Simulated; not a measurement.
# KTaO3: convergence and level of theory in optics

How far do the settings move the optical read-outs of KTaO3?

Main program and level: unnamed code; DFT, PBE, plane-wave PAW, default files, scalar-relativistic, independent-particle optical response without local fields.

## (1) Set-up

Symmetry: Pm-3m, No. 221, cubic system. The conventional cell has a = 3.988 Å, b = 3.988 Å, c = 3.988 Å, α = 90.00°, β = 90.00°, γ = 90.00°. Ta has 6 O at 1.99 Å nearest. K has 12 O at 2.82 Å nearest. Nearest to O lie 2 Ta at 1.99 Å and 4 K at 2.82 Å. Farther neighbours and most contacts between anions are not listed.

## (2) Spectrum

With the density converged, the vertical transitions are summed over the zone.

Input file input.yaml:

```yaml
crystal:
  lattice:
    - [3.9883, 0.0, 0.0]
    - [0.0, 3.9883, 0.0]
    - [0.0, 0.0, 3.9883]
  atoms:
    - { symbol: Ta, position: [0.0, 0.0, 0.0] }
    - { symbol: K, position: [0.5, 0.5, 0.5] }
    - { symbol: O, position: [0.0, 0.0, 0.5] }
    - { symbol: O, position: [0.0, 0.5, 0.0] }
    - { symbol: O, position: [0.5, 0.0, 0.0] }
kpoints:
  mp_grid: { grid: [6, 6, 6] }
scf:
  occupations: { method: fixed }
hamiltonian:
  xc: pbe
  pseudopotentials: { kind: paw }
output:
  optics:
    e_range: [0, 20]
    de: 0.05
    sigma: 0.1
    nscf_kmesh: { grid: [6, 6, 6] }
    bands: { spectra_wanted_up_to: 20 }
```

The run is started by

```sh
> dft run input.yaml --threads 4 --pin off --max-ram 8192MiB --backend cpu --events-out ev --progress --plain --runs-dir out
```

Numbers of over 12 decimals in the logs are rounded to 6 here.

Output:

```text
[...]
Crystal: 5 atoms, lattice volume = 63.440 Å³
Basis set: ecut = 420 eV, 1237 PW (Γ)
Bands: 25, of which v1, the nominal top of the filled ones, is band 20 counted from 1 (19 counted from 0)
[...]
Space group: Pm-3m (ITA 221), of the structure as read, at distance tolerance 4.0e-5 Å
k-points: 20 of 216
[...]
preconditioner: auto → Resta (q_TF=auto, 2.526 Å⁻¹)  ε∞=4.7  [insulator: Δε(μ)=2.213 eV  Ē_g=13.247 eV  n_scr=18 (ndim 8)  ℏωp=25.5 eV  f_vac=0.012  ε∞_Penn≈4.7]
[...]
SCF 1 converged in 8 iterations: F = -13178.201155 eV  dr2 = 4.49e-13
[...]
SCF converged after 8 iterations
Free energy (F): -13178.201155 eV
[...]
Fermi energy:    8.789519 eV
[...]
(head of the table of spectra)
# eps_inf(xx yy zz) = 5.460832 5.460832 5.460832
# eps_inf_bands = all
# eps_inf_summed_bands(xx yy zz) = 5.396491 5.396491 5.396491
# eps_inf_completed(xx yy zz) = 5.460832 5.460832 5.460832
# k_sum = mesh_cells
# eps2_relative_error = 0.0020
# eps_inf_relative_error = 0.0040
# f_sum_n_eff(xx yy zz) = 28.159726 28.159726 28.159726 of n_electrons = 40.000000
# f_sum_n_eff_momentum_only(xx yy zz) = 25.968995 25.968995 25.968995
# n_bands = 54
# n_bands_set_by = photon_energy
# valid_up_to_ev = 30.185553
# evaluated_top_ev = 102.200000
# all_electron_strengths = true
# band_completion = completed
# lanczos_steps = 6
# wanted_up_to_ev = 20.000000
# change_inside_cells = 0.0011 (estimated)
```

It took 6.5 s on 4 threads of Intel Xeon Platinum 8488C (Sapphire Rapids), shared host; peak memory 0.78 GiB; 24 s of CPU time.

This step gave:

```
electronic dielectric constant ε∞, mean over x, y and z (by symmetry where fewer were run)                                                          : 5.461
absorption onset, first axis (α over 10⁴ cm⁻¹, or the direct gap if that lies higher)                                                               : 2.832 eV
main peak of Im epsilon, first axis                                                                                                                 : 6.103 eV
centre of weight of the strongest loss peak in the window                                                                                           : 6.725 eV
photocurrent from vertical transitions in a film 500 nm thick on a perfect mirror (two passes), AM1.5G, no front reflection, all carriers collected : 2.773 mA/cm²
least direct gap on the mesh                                                                                                                        : 2.832 eV
bands summed                                                                                                                                        : 54
spectra valid up to                                                                                                                                 : 30.19 eV
program's estimate of the k-sum error in Im epsilon                                                                                                 : 0.2 %
electrons in the f-sum                                                                                                                              : 28.16
```

The Im ε, any direction by photon energy; read off at these points:

photon energy (eV), Im ε, any direction and a bar:
```
     2.50       0.00 
     3.00       1.19 #####
     3.50       4.67 ####################
     4.00       4.86 #####################
     4.50       5.05 #####################
     5.00       5.47 #######################
     5.50       5.48 #######################
     6.00       6.57 ############################
     6.10       7.10 ##############################
     6.50       1.94 ########
     7.00       0.25 #
     7.50       0.79 ###
     8.00       2.33 ##########
     8.50       2.60 ###########
     9.00       3.70 ################
     9.35       5.89 #########################
     9.50       5.50 #######################
    10.00       5.13 ######################
    10.50       3.51 ###############
    11.00       2.59 ###########
    11.50       2.18 #########
    12.00       2.15 #########
    12.50       2.05 #########
    13.00       2.18 #########
    13.30       2.57 ###########
    13.50       2.21 #########
    14.00       1.82 ########
    14.50       1.24 #####
    15.00       1.13 #####
    15.50       1.30 ######
    16.00       1.13 #####
    16.50       1.59 #######
    16.60       1.72 #######
    17.00       1.32 ######
    17.50       1.35 ######
    18.00       1.16 #####
    18.50       1.16 #####
    19.00       1.13 #####
    19.50       1.59 #######
    20.00       2.17 #########
```

## (3) Spin-orbit coupling

Spin-orbit coupling splits p, d and f bands, most on heavy atoms, and doubles the states to solve for.

This step: DFT, PBE, plane-wave PAW, default files, with spin-orbit coupling, independent-particle optical response without local fields.

Changes to input.yaml since step 2:

```diff
@@ -17,3 +17,6 @@
   xc: pbe
-  pseudopotentials: { kind: paw }
+  pseudopotentials: { kind: paw_fr }
+magnetization:
+  noncollinear: true
+  spin_orbit: true
 output:
```

Output:

```text
[...]
Crystal: 5 atoms, lattice volume = 63.440 Å³
Basis set: ecut = 420 eV, 1237 PW (Γ)
Bands: 50, of which v1, the nominal top of the filled ones, is band 40 counted from 1 (39 counted from 0)
[...]
k-points: 20 of 216
[...]
SCF 1 converged in 10 iterations: F = -13200.772715 eV  dr2 = 7.80e-12
[...]
SCF converged after 10 iterations
Magnetization: |M| = 0.0000 μB,  M = (+0.0000, +0.0000, +0.0000) μB
[...]
Free energy (F): -13200.772715 eV
[...]
Fermi energy:    8.792818 eV
[...]
(head of the table of spectra)
# eps_inf(xx yy zz) = 5.465767 5.465767 5.465767
# eps_inf_bands = all
# eps_inf_summed_bands(xx yy zz) = 5.400351 5.400351 5.400351
# eps_inf_completed(xx yy zz) = 5.465767 5.465767 5.465767
# k_sum = mesh_cells
# eps2_relative_error = 0.0017
# eps_inf_relative_error = 0.0040
# f_sum_n_eff(xx yy zz) = 28.083962 28.083962 28.083962 of n_electrons = 40.000000
# f_sum_n_eff_momentum_only(xx yy zz) = 25.940963 25.940963 25.940963
# n_bands = 107
# n_bands_set_by = photon_energy
# valid_up_to_ev = 30.185317
# evaluated_top_ev = 102.250000
# all_electron_strengths = true
# band_completion = completed
# lanczos_steps = 6
# wanted_up_to_ev = 20.000000
# change_inside_cells = 0.0009 (estimated)
```

Run time: 46 s. Hardware: 4 threads; peak memory 1.8 GiB; 3 min of CPU time.

Numbers from this step:

| Quantity | Value |
| --- | --- |
| electronic dielectric constant ε∞, mean over x, y and z (by symmetry where fewer were run) | 5.466 |
| absorption onset, first axis (α over 10⁴ cm⁻¹, or the direct gap if that lies higher) | 2.718 eV |
| main peak of Im epsilon, first axis | 6.139 eV |
| centre of weight of the strongest loss peak in the window | 6.752 eV |
| photocurrent from vertical transitions in a film 500 nm thick on a perfect mirror (two passes), AM1.5G, no front reflection, all carriers collected | 3.985 mA/cm² |
| least direct gap on the mesh | 2.633 eV |
| bands summed | 107 |
| program's estimate of the k-sum error in Im epsilon | 0.17 % |
| electrons in the f-sum | 28.08 |

The runs together. Im ε against photon energy; read off at these points:

| photon energy (eV) | base run | spin-orbit coupling |
| --- | --- | --- |
| 2.0 | 0 | 0 |
| 3.0 | 1.19 | 1.42 |
| 4.0 | 4.86 | 4.86 |
| 5.0 | 5.47 | 5.37 |
| 6.0 | 6.57 | 5.92 |
| 6.2 | 6.38 | 6.14 |
| 7.0 | 0.254 | 0.402 |
| 8.0 | 2.33 | 2.32 |
| 9.0 | 3.70 | 3.73 |
| 9.4 | 5.83 | 5.32 |
| 10.0 | 5.13 | 5.18 |
| 11.0 | 2.59 | 2.56 |
| 12.0 | 2.15 | 2.18 |
| 13.0 | 2.18 | 2.27 |
| 13.3 | 2.57 | 2.65 |
| 14.0 | 1.82 | 1.76 |
| 15.0 | 1.13 | 1.16 |
| 16.0 | 1.13 | 1.14 |
| 16.6 | 1.72 | 1.52 |
| 17.0 | 1.32 | 1.30 |
| 18.0 | 1.16 | 1.13 |
| 19.0 | 1.13 | 1.17 |
| 20.0 | 2.17 | 2.25 |

ε∞ hardly moves (5.461 to 5.466), the least direct gap goes from 2.83 to 2.63 eV, the onset goes from 2.83 to 2.72 eV and the main peak goes from 6.10 to 6.14 eV, at 7.1 times the base run's time.

## (4) What came out

```yaml
electronic_dielectric_constant_eps_infinity_mean_over_x_y_and_z_by_symmetry_where_fewer_were_run_independent_particles: 5.46
absorption_onset_first_axis_alpha_over_1e4_cm_minus1_or_the_direct_gap_if_that_lies_higher: 2.83 eV
main_peak_of_im_epsilon_first_axis: 6.10 eV
centre_of_weight_of_the_strongest_loss_peak_in_the_window_first_axis: 6.72 eV
photocurrent_from_vertical_transitions_in_a_film_500_nm_thick_on_a_perfect_mirror_two_passes_am1p5g_no_front_reflection_all_carriers_collected: 2.77 mA/cm²
```

**Reading.** ε∞ changes by under 1 % in “spin-orbit coupling”. Absorption passes 10⁴ cm⁻¹ from the direct gap on, 2.83 eV, inside the visible range. Excitons and phonon-assisted transitions are missing, and so are local fields; PBE gaps are as a rule too small, which pulls the onset down and ε∞ up. In the base run ε includes the program's bounded estimate of what the bands above those summed add. Spin-orbit coupling is left out of the base run although heavy atoms are present.

[Logs are printed without paths, hosts, clocks, repeated set-up lines and the standing remarks that a program may print on its own settings, such as how far it seeks lower states.]

[Hosts, paths, dates, database ids (printed as entryN), source tags and the programs' standing remarks are cut or masked in the printed files.]
